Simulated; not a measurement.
# SnS (F-43m): converging a phonon calculation, part 2 of 3

Wanted: convergence of the phonons of SnS (F-43m) against cost.

DFT PBEsol, scalar-relativistic, plane waves, PAW; PAW set soft_1.

So far, highest frequency on the path or at a solved wavevector (cm⁻¹): step 3 (the dispersion) 200; step 4 (q mesh 2×2×2) 186. The relaxed cell has a = 6.419 Å (conventional setting).

## Step 5: Another q mesh, q mesh 3×3×3

The q mesh is changed to 3×3×3, to see how far the force constants must reach.

File input.yaml:

```yaml
crystal:
  lattice:
    - [0.0, 3.209302437, 3.209302437]
    - [3.209302437, 0.0, 3.209302437]
    - [3.209302437, 3.209302437, 0.0]
  atoms:
    - { symbol: Sn, position: [0.0, 0.0, 0.0] }
    - { symbol: S, position: [0.75, 0.75, 0.75] }
kpoints:
  mp_grid: { grid: [12, 12, 12] }
hamiltonian:
  xc: pbesol
  pseudopotentials: { kind: paw, paw: { folder: soft_1 }, xc_functional: pbe }
scf:
  occupations: { method: methfessel_paxton, width: 0.2 }
output:
  eigenvalues: true
phonons:
  method: dfpt
  qmesh: [3, 3, 3]
  temperatures: { t_max: 1000, t_step: 50 }
  qpath:
    path:
      - [[0.0, 0.0, 0.0], [-0.5, -0.5, 0.0], [-0.375, -0.375, 0.25]]
      - [[-0.375, 0.0, 0.375], [0.0, 0.0, 0.0], [0.0, 0.0, 0.5], [-0.5, -0.25, 0.25], [-0.5, -0.5, 0.0]]
    npoints: 10
```

Started as:

```sh
> dft run input.yaml --threads 4 --pin off --max-ram 10240MiB --backend cpu --events-out ev --progress --plain --runs-dir out
```

Numbers of over 12 decimals in the logs are rounded to 6 here.

The log of the run:

```text
[...]
Crystal: 2 atoms, lattice volume = 66.109 Å³
Basis set: ecut = 420 eV, 1291 PW (Γ), exchange–correlation on 64×64×64 points (8 copies of the dense FFT grid, shifted against one another)
Bands: 14, of which v1, the nominal top of the filled ones, is band 10 counted from 1 (9 counted from 0)
Symmetry: 24 space group operations
k-points: 72 of 1728 (time reversal used)
[...]
k-point 71: bands = [... 6 lower, -2.2092, 1.1841, 1.2639, 5.3672, 7.2954, 7.2981, 9.6106, 10.5697]
[...]
ASR residual: 2.058e-5 → 0.000e0 eV/Å²; symmetrization residual: 1.729e-6 eV/Å²
  ASR residual per site (eV/Å²): 4.50e-6 2.06e-5
  Γ frequencies (cm⁻¹): 0.00 0.00 0.00 152.89 152.89 152.89
--- Phonons (arbitrary-q DFPT): 4 irreducible q on the 3×3×3 mesh ---
[...]
interpolated dispersion: 62 rows × 6 modes
[...]
[key lines of the parts left out:]
SCF converged after 9 iterations
Free energy (F): -6834.964261 eV
Fermi energy:    5.331987 eV
```

Elapsed: 2.4 min, on 4 threads of Arm Neoverse V1, shared host; peak memory 2 GiB; 9.3 min of CPU time.

Frequencies (cm⁻¹) solved at each irreducible wavevector; negative means imaginary. Frequencies by wavevector, by row:

```
q in reciprocal lattice units  star  mode 1  mode 2  mode 3  mode 4  mode 5  mode 6
                        0 0 0     1       0       0       0   152.9   152.9   152.9
                   0 0 0.3333     8   -28.9   -28.9    74.4   138.2   138.2   185.2
              0 0.3333 0.3333     6   -97.5   -97.5    90.7    90.7    94.2   197.5
             0 0.3333 -0.3333    12   -97.5   -62.7      85   101.1   113.8   184.1
```

## Step 6: Another q mesh, q mesh 6×6×6

The q mesh is changed to 6×6×6, to see how far the force constants must reach.

input.yaml, as its differences from that of step 5:

```diff
@@ -19,3 +19,3 @@
   method: dfpt
-  qmesh: [3, 3, 3]
+  qmesh: [6, 6, 6]
   temperatures: { t_max: 1000, t_step: 50 }
```

The log of the run:

```text
[...]
Crystal: 2 atoms, lattice volume = 66.109 Å³
Basis set: ecut = 420 eV, 1291 PW (Γ), exchange–correlation on 64×64×64 points (8 copies of the dense FFT grid, shifted against one another)
Bands: 14, of which v1, the nominal top of the filled ones, is band 10 counted from 1 (9 counted from 0)
Symmetry: 24 space group operations
k-points: 72 of 1728 (time reversal used)
[...]
k-point 71: bands = [... 6 lower, -2.2092, 1.1841, 1.2639, 5.3672, 7.2954, 7.2981, 9.6106, 10.5697]
[...]
ASR residual: 2.058e-5 → 0.000e0 eV/Å²; symmetrization residual: 1.729e-6 eV/Å²
  ASR residual per site (eV/Å²): 4.50e-6 2.06e-5
  Γ frequencies (cm⁻¹): 0.00 0.00 0.00 152.89 152.89 152.89
--- Phonons (arbitrary-q DFPT): 16 irreducible q on the 6×6×6 mesh ---
[...]
interpolated dispersion: 62 rows × 6 modes
[...]
[key lines of the parts left out:]
SCF converged after 9 iterations
Free energy (F): -6834.964261 eV
Fermi energy:    5.331987 eV
```

It took 16 min on 4 threads; peak memory 3.4 GiB; 65 min of CPU time.

## Step 7: Comparing the runs

Times are for 4 threads of Arm Neoverse V1, shared host. Results by setting:

| no. | q mesh | k-mesh | lowest frequency on the path (cm⁻¹) | time | memory (GiB) |
| --- | --- | --- | --- | --- | --- |
| 1 | 2×2×2 | 12×12×12 | -120.4 | 53 s | 1.2 |
| 2 | 3×3×3 | 12×12×12 | -135.0 | 2.4 min | 2.0 |
| 3 | 6×6×6 | 12×12×12 | -120.4 | 16 min | 3.4 |

The runs together. Table of phonon density of states by wavenumber; read off at these points; values in 1/cm⁻¹/cell:

```csv
wavenumber (cm⁻¹),"2×2×2, 12×12×12","3×3×3, 12×12×12","6×6×6, 12×12×12"
-122,1.0e-5,0.00691,2.0e-5
-112,0.00638,0.0119,0.00924
-108,0.00978,0.0152,0.0145
-98,0.0098,0.0155,0.0224
-88,0.0103,0.0176,0.0241
-82,0.0103,0.0187,0.0219
-72,0.0110,0.0207,0.0211
-62,0.0118,0.0238,0.0210
-58,0.0123,0.0251,0.0215
-48,0.0143,0.0258,0.0224
-38,0.0170,0.0260,0.0242
-32,0.0189,0.0250,0.0234
-22,0.0149,0.00734,0.0115
-12,0.0115,0.00202,0.00194
-8,0.0095,6.0e-4,4.8e-4
2,0.00914,1.0e-4,1.0e-5
12,0.00975,3.0e-4,2.2e-4
18,0.00912,5.1e-4,4.3e-4
28,0.00953,0.00114,0.00104
38,0.0100,0.00187,0.00187
48,0.0117,0.00274,0.00302
52,0.0130,0.00328,0.00374
62,0.00215,0.00454,0.00554
72,0.00353,0.00881,0.00809
78,0.0149,0.0317,0.0261
88,0.0929,0.0584,0.0790
98,0.0429,0.03,0.0312
102,0.0433,0.0322,0.0369
112,0.0312,0.0934,0.0855
122,0.0348,0.0279,0.0263
128,0.0428,0.0281,0.0248
132,0.0586,0.0266,0.0223
138,0.0294,0.0211,0.0163
148,0.0241,0.0121,0.00917
152,0.0220,0.00304,0.00181
162,0.0409,0.00151,4.5e-4
172,0.0203,0.00365,0.00114
178,0.0125,0.00599,0.00944
188,6.3e-4,0.0827,0.0675
```

The partial phonon density of states, S has structure finer than the step of the table below, so its rows give means over 10 cm⁻¹, whole bins alone (the curve runs from -128 to 202 cm⁻¹). Peaks (cm⁻¹: height): 2×2×2, 12×12×12 -101.5: 0.0110, -87.0: 0.0145, -66.2: 0.0149, 48.1: 0.00735, 89.6: 0.0148, 133.3: 0.0341, 160.3: 0.0352; 3×3×3, 12×12×12 -64.1: 0.0177, 131.2: 0.0163, 185.2: 0.0714; 6×6×6, 12×12×12 -101.5: 0.0224, -84.9: 0.0266, -66.2: 0.0227, -47.5: 0.0160, 127.0: 0.0144, 189.4: 0.0626.

The runs together, line S. The partial phonon density of states, S by wavenumber; means over each step; values in 1/cm⁻¹/cell:

```
wavenumber (cm⁻¹)  2×2×2, 12×12×12  3×3×3, 12×12×12  6×6×6, 12×12×12
             -120          0.00202          0.00802          0.00298
             -110          0.00795           0.0130           0.0118
             -100          0.00855           0.0137           0.0213
              -90           0.0107           0.0145           0.0193
              -80          0.00747           0.0163           0.0183
              -70          0.00966           0.0146           0.0156
              -60          0.00847           0.0148           0.0127
              -50          0.00854           0.0132           0.0127
              -40          0.00734           0.0108          0.00953
              -30          0.00929          0.00632          0.00753
              -20          0.00608          0.00221          0.00224
              -10          0.00315           4.9e-4           5.2e-4
                0          0.00109           1.8e-4           3.4e-5
               10          0.00335           5.8e-5           5.1e-5
               20          0.00431           1.4e-4           1.4e-4
               30          0.00358           3.3e-4           2.7e-4
               40          0.00433           4.1e-4           4.9e-4
               50          0.00527           7.1e-4           7.6e-4
               60          0.00255           8.1e-4          0.00108
               70           4.8e-4          0.00112          0.00151
               80          0.00395          0.00293          0.00363
               90           0.0128          0.00710          0.00775
              100          0.00837          0.00753          0.00783
              110          0.00973           0.0106           0.0119
              120           0.0158           0.0128           0.0129
              130           0.0294           0.0152           0.0133
              140           0.0203           0.0128           0.0106
              150           0.0195          0.00612          0.00453
              160           0.0306          0.00116           4.6e-4
              170           0.0240          0.00247          0.00134
              180           0.0105           0.0285           0.0242
              190          0.00114           0.0506           0.0539
```

## Step 8: Another k mesh, k-mesh 4×4×4, q mesh 2×2×2

The k mesh is changed to 4×4×4 on a small fixed q mesh, to find the coarsest that serves.

input.yaml, as its differences from that of step 6:

```diff
@@ -9,3 +9,3 @@
 kpoints:
-  mp_grid: { grid: [12, 12, 12] }
+  mp_grid: { grid: [4, 4, 4] }
 hamiltonian:
@@ -19,3 +19,3 @@
   method: dfpt
-  qmesh: [6, 6, 6]
+  qmesh: [2, 2, 2]
   temperatures: { t_max: 1000, t_step: 50 }
```

The log of the run:

```text
[...]
Crystal: 2 atoms, lattice volume = 66.109 Å³
Basis set: ecut = 420 eV, 1291 PW (Γ), exchange–correlation on 64×64×64 points (8 copies of the dense FFT grid, shifted against one another)
Bands: 14, of which v1, the nominal top of the filled ones, is band 10 counted from 1 (9 counted from 0)
Symmetry: 24 space group operations
k-points: 8 of 64 (time reversal used)
[...]
SCF iter   1: F=—  HF=-6835.085699 eV  |F-HF|=—  |Δ(HF+E_count)|=         —  Δρ=1.80e-2  dr2=4.27e-1  ethr=3.10e-3  ⟨swp⟩=6.1  Hψ=721  notcnv=0
[...]
SCF iter  10: F=-6834.989031 eV  HF=-6834.989031 eV  |F-HF|=0.00e0  |Δ(HF+E_count)|=  4.55e-12  S|Δr|=    0.00e0  Δρ=4.96e-8  dr2=1.47e-12  ethr=1.00e-12  ⟨swp⟩=6.5  Hψ=469  notcnv=0
SCF 1 converged in 10 iterations: F = -6834.989031 eV  dr2 = 1.47e-12
[...]
SCF iter   5: F=-6834.989031 eV  HF=-6834.989031 eV  |F-HF|=7.28e-12  |Δ(HF+E_count)|=  3.64e-12  S|Δr|=    0.00e0  Δρ=7.04e-8  dr2=4.28e-12  ethr=1.00e-12  ⟨swp⟩=3.0  Hψ=295  notcnv=0
SCF 2 converged in 5 iterations: F = -6834.989031 eV  dr2 = 4.28e-12
[...]
SCF converged after 10 iterations
[...]
Free energy (F): -6834.989031 eV
[...]
Internal energy: -6834.982622 eV  (E = F + TS)
E sigma→0 (E₀):  -6834.987428 eV
Entropy (-TS):   -0.006409 eV (-3.204 meV/atom)
Fermi energy:    5.320242 eV
[...]
--- Band table (eV; the first three rows and the last of 8) ---
  k-point 0: bands = [... 6 lower, 0.3515, 2.6670, 2.6670, 2.6670, 7.0222, 7.0222, 7.0222, 10.5894]
  k-point 1: bands = [... 6 lower, -1.0003, 2.3912, 2.3912, 3.1999, 7.2254, 7.4873, 7.4873, 11.9532]
  k-point 2: bands = [... 6 lower, -2.0191, 2.1634, 2.1634, 3.1319, 7.7261, 7.7261, 8.4768, 11.9900]
  k-point 7: bands = [... 6 lower, -2.2355, 1.1273, 1.2076, 5.2993, 7.2398, 7.2765, 9.5868, 10.5247]
[...]
ASR residual: 5.492e-5 → 0.000e0 eV/Å²; symmetrization residual: 5.411e-6 eV/Å²
  ASR residual per site (eV/Å²): 4.66e-5 5.49e-5
  Γ frequencies (cm⁻¹): 0.00 0.00 0.00 170.88 170.88 170.88
--- Phonons (arbitrary-q DFPT): 3 irreducible q on the 2×2×2 mesh ---
[...]
interpolated dispersion: 62 rows × 6 modes
[...]
```

Run time: 5.5 s. Hardware: 4 threads; peak memory 0.47 GiB.

The run finished; it serves as a test, and its numbers are not taken as the result.

## Step 9: Another k mesh, k-mesh 6×6×6, q mesh 2×2×2

The k mesh is changed to 6×6×6 on a small fixed q mesh, to find the coarsest that serves.

input.yaml, as its differences from that of step 8:

```diff
@@ -9,3 +9,3 @@
 kpoints:
-  mp_grid: { grid: [4, 4, 4] }
+  mp_grid: { grid: [6, 6, 6] }
 hamiltonian:
```

The log of the run:

```text
[...]
Crystal: 2 atoms, lattice volume = 66.109 Å³
Basis set: ecut = 420 eV, 1291 PW (Γ), exchange–correlation on 64×64×64 points (8 copies of the dense FFT grid, shifted against one another)
Bands: 14, of which v1, the nominal top of the filled ones, is band 10 counted from 1 (9 counted from 0)
Symmetry: 24 space group operations
k-points: 16 of 216 (time reversal used)
[...]
SCF iter   1: F=—  HF=-6835.077721 eV  |F-HF|=—  |Δ(HF+E_count)|=         —  Δρ=1.84e-2  dr2=4.56e-1  ethr=3.10e-3  ⟨swp⟩=6.2  Hψ=1440  notcnv=0
[...]
SCF iter   9: F=-6834.964936 eV  HF=-6834.964936 eV  |F-HF|=1.82e-12  |Δ(HF+E_count)|=  1.65e-10  S|Δr|=    0.00e0  Δρ=4.59e-8  dr2=1.41e-12  ethr=1.00e-12  ⟨swp⟩=6.1  Hψ=1244  notcnv=0
SCF 1 converged in 9 iterations: F = -6834.964936 eV  dr2 = 1.41e-12
[...]
SCF iter   5: F=-6834.964936 eV  HF=-6834.964936 eV  |F-HF|=1.82e-12  |Δ(HF+E_count)|=  1.46e-11  S|Δr|=    0.00e0  Δρ=5.77e-8  dr2=2.17e-12  ethr=1.00e-12  ⟨swp⟩=1.1  Hψ=517  notcnv=0
SCF 2 converged in 5 iterations: F = -6834.964936 eV  dr2 = 2.17e-12
k-points: 46 of 216 (irreducible under 4 space group operations, time reversal used)
[...]
SCF iter   6: F=-6834.964534 eV  HF=-6834.964534 eV  |F-HF|=3.73e-11  |Δ(HF+E_count)|=   1.16e-8  Δρ=3.47e-7  dr2=9.24e-11  ethr=1.00e-12  ⟨swp⟩=4.9  Hψ=3367  notcnv=0
SCF 3 converged in 6 iterations: F = -6834.964534 eV  dr2 = 9.24e-11
[...]
SCF converged after 9 iterations
[...]
Free energy (F): -6834.964936 eV
[...]
Internal energy: -6834.965557 eV  (E = F + TS)
E sigma→0 (E₀):  -6834.965091 eV
Entropy (-TS):   0.000620 eV (0.310 meV/atom)
Fermi energy:    5.277585 eV
Step filling:    the computed levels leave a gap of 0.0722 eV = 0.4 smearing widths at the electron count; against every level under it full and every level over it empty, smearing changes F+E_penalty+E_count by -0.375 meV and its σ→0 estimate by -0.530 meV
[...]
--- Band table (eV; the first three rows and the last of 16) ---
  k-point 0: bands = [... 6 lower, 0.3850, 2.7365, 2.7365, 2.7365, 7.0406, 7.0406, 7.0406, 10.6250]
  k-point 1: bands = [... 6 lower, -0.3718, 2.5887, 2.5887, 3.1250, 6.9901, 7.3009, 7.3009, 11.6243]
  k-point 2: bands = [... 6 lower, -1.4929, 2.3364, 2.3364, 3.2420, 7.6602, 7.6602, 7.7802, 11.9448]
  k-point 15: bands = [... 6 lower, -2.2237, 1.2539, 1.3148, 5.1926, 6.2717, 8.4391, 9.7132, 10.5934]
[...]
ASR residual: 2.971e-5 → 0.000e0 eV/Å²; symmetrization residual: 4.160e-6 eV/Å²
  ASR residual per site (eV/Å²): 1.23e-5 2.97e-5
  Γ frequencies (cm⁻¹): 0.00 0.00 0.00 159.32 159.32 159.32
--- Phonons (arbitrary-q DFPT): 3 irreducible q on the 2×2×2 mesh ---
[...]
interpolated dispersion: 62 rows × 6 modes
[...]
```

Elapsed: 12 s, on 4 threads; peak memory 0.51 GiB.

The run finished; it serves as a test, and its numbers are not taken as the result.

## Step 10: Another k mesh, k-mesh 8×8×8, q mesh 2×2×2

The k mesh is changed to 8×8×8 on a small fixed q mesh, to find the coarsest that serves.

input.yaml, as its differences from that of step 9:

```diff
@@ -9,3 +9,3 @@
 kpoints:
-  mp_grid: { grid: [6, 6, 6] }
+  mp_grid: { grid: [8, 8, 8] }
 hamiltonian:
```

The log of the run:

```text
[...]
Crystal: 2 atoms, lattice volume = 66.109 Å³
Basis set: ecut = 420 eV, 1291 PW (Γ), exchange–correlation on 64×64×64 points (8 copies of the dense FFT grid, shifted against one another)
Bands: 14, of which v1, the nominal top of the filled ones, is band 10 counted from 1 (9 counted from 0)
Symmetry: 24 space group operations
k-points: 29 of 512 (time reversal used)
[...]
k-point 28: bands = [... 6 lower, -2.2098, 1.1825, 1.2624, 5.3653, 7.2941, 7.2976, 9.6099, 10.5682]
[...]
ASR residual: 4.636e-5 → 0.000e0 eV/Å²; symmetrization residual: 5.274e-6 eV/Å²
  ASR residual per site (eV/Å²): 4.64e-5 1.39e-5
  Γ frequencies (cm⁻¹): 0.00 0.00 0.00 154.42 154.42 154.42
--- Phonons (arbitrary-q DFPT): 3 irreducible q on the 2×2×2 mesh ---
[...]
interpolated dispersion: 62 rows × 6 modes
[...]
[key lines of the parts left out:]
SCF converged after 9 iterations
Free energy (F): -6834.965539 eV
Fermi energy:    5.292284 eV
```

The job ended after 18 s (4 threads; peak memory 0.65 GiB).

Frequencies (cm⁻¹) solved at each irreducible wavevector; negative means imaginary. Frequencies by wavevector, by row:

| q in reciprocal lattice units | star | mode 1 | mode 2 | mode 3 | mode 4 | mode 5 | mode 6 |
| --- | --- | --- | --- | --- | --- | --- | --- |
| 0 0 0 | 1 | 0 | 0 | 0 | 154.4 | 154.4 | 154.4 |
| 0 0 -0.5 | 4 | -29.5 | -29.5 | 102.3 | 133.3 | 133.3 | 177.5 |
| 0 -0.5 -0.5 | 3 | -116 | -116 | 77.3 | 77.3 | 109.1 | 196.6 |

The highest optical mode at the zone centre (no LO-TO term) is 154.4 cm⁻¹, +1.5 cm⁻¹ against the base run.

## Step 11: Another k mesh, q mesh 2×2×2

The k mesh is changed to 12×12×12 on a small fixed q mesh, to find the coarsest that serves.

input.yaml, as its differences from that of step 10:

```diff
@@ -9,3 +9,3 @@
 kpoints:
-  mp_grid: { grid: [8, 8, 8] }
+  mp_grid: { grid: [12, 12, 12] }
 hamiltonian:
```

The log of the run:

```text
[...]
Crystal: 2 atoms, lattice volume = 66.109 Å³
Basis set: ecut = 420 eV, 1291 PW (Γ), exchange–correlation on 64×64×64 points (8 copies of the dense FFT grid, shifted against one another)
Bands: 14, of which v1, the nominal top of the filled ones, is band 10 counted from 1 (9 counted from 0)
Symmetry: 24 space group operations
k-points: 72 of 1728 (time reversal used)
[...]
k-point 71: bands = [... 6 lower, -2.2092, 1.1841, 1.2639, 5.3672, 7.2954, 7.2981, 9.6106, 10.5697]
[...]
ASR residual: 2.058e-5 → 0.000e0 eV/Å²; symmetrization residual: 1.729e-6 eV/Å²
  ASR residual per site (eV/Å²): 4.50e-6 2.06e-5
  Γ frequencies (cm⁻¹): 0.00 0.00 0.00 152.89 152.89 152.89
--- Phonons (arbitrary-q DFPT): 3 irreducible q on the 2×2×2 mesh ---
[...]
interpolated dispersion: 62 rows × 6 modes
[...]
[key lines of the parts left out:]
SCF converged after 9 iterations
Free energy (F): -6834.964261 eV
Fermi energy:    5.331987 eV
```

It took 47 s on 4 threads; peak memory 1.2 GiB; 3.1 min of CPU time.

Frequencies (cm⁻¹) solved at each irreducible wavevector; negative means imaginary. Frequencies by wavevector, by row:

```
q in reciprocal lattice units  star  mode 1  mode 2  mode 3  mode 4  mode 5  mode 6
                        0 0 0     1       0       0       0   152.9   152.9   152.9
                     0 0 -0.5     4   -30.1   -30.1   102.3   133.1   133.1   175.9
                  0 -0.5 -0.5     3  -120.4  -120.4    77.1    77.1   102.4   186.3
```

The highest optical mode at the zone centre (no LO-TO term) is 152.9 cm⁻¹, +0.0 cm⁻¹ against the base run.

## Step 12: Another k mesh, k-mesh 18×18×18, q mesh 2×2×2

The k mesh is changed to 18×18×18 on a small fixed q mesh, to find the coarsest that serves.

input.yaml, as its differences from that of step 11:

```diff
@@ -9,3 +9,3 @@
 kpoints:
-  mp_grid: { grid: [12, 12, 12] }
+  mp_grid: { grid: [18, 18, 18] }
 hamiltonian:
```

The log of the run:

```text
[...]
Crystal: 2 atoms, lattice volume = 66.109 Å³
Basis set: ecut = 420 eV, 1291 PW (Γ), exchange–correlation on 64×64×64 points (8 copies of the dense FFT grid, shifted against one another)
Bands: 14, of which v1, the nominal top of the filled ones, is band 10 counted from 1 (9 counted from 0)
Symmetry: 24 space group operations
k-points: 195 of 5832 (time reversal used)
[...]
k-point 194: bands = [... 6 lower, -2.2111, 1.1920, 1.2696, 5.3454, 6.9334, 7.6731, 9.6236, 10.5718]
[...]
ASR residual: 1.830e-5 → 0.000e0 eV/Å²; symmetrization residual: 2.302e-6 eV/Å²
  ASR residual per site (eV/Å²): 1.83e-5 1.59e-5
  Γ frequencies (cm⁻¹): 0.00 0.00 0.00 153.67 153.67 153.67
--- Phonons (arbitrary-q DFPT): 3 irreducible q on the 2×2×2 mesh ---
[...]
interpolated dispersion: 62 rows × 6 modes
[...]
[key lines of the parts left out:]
SCF converged after 9 iterations
Free energy (F): -6834.964443 eV
Fermi energy:    5.325931 eV
```

Elapsed: 2.4 min, on 4 threads; peak memory 3.1 GiB.

Frequencies (cm⁻¹) solved at each irreducible wavevector; negative means imaginary. Frequencies by wavevector, by row:

| q in reciprocal lattice units | star | mode 1 | mode 2 | mode 3 | mode 4 | mode 5 | mode 6 |
| --- | --- | --- | --- | --- | --- | --- | --- |
| 0 0 0 | 1 | 0 | 0 | 0 | 153.7 | 153.7 | 153.7 |
| 0 0 -0.5 | 4 | -29.9 | -29.9 | 102.2 | 133.1 | 133.1 | 175.6 |
| 0 -0.5 -0.5 | 3 | -119.4 | -119.4 | 77.1 | 77.1 | 103.4 | 186.6 |

The highest optical mode at the zone centre (no LO-TO term) is 153.7 cm⁻¹, +0.8 cm⁻¹ against the base run.

(Part 2 of 3 ends here.)

[Logs are printed without paths, hosts, clocks, repeated set-up lines and the standing remarks that a program may print on its own settings, such as how far it seeks lower states.]

[Hosts, paths, dates, database ids (printed as entryN), source tags and the programs' standing remarks are cut or masked in the printed files.]
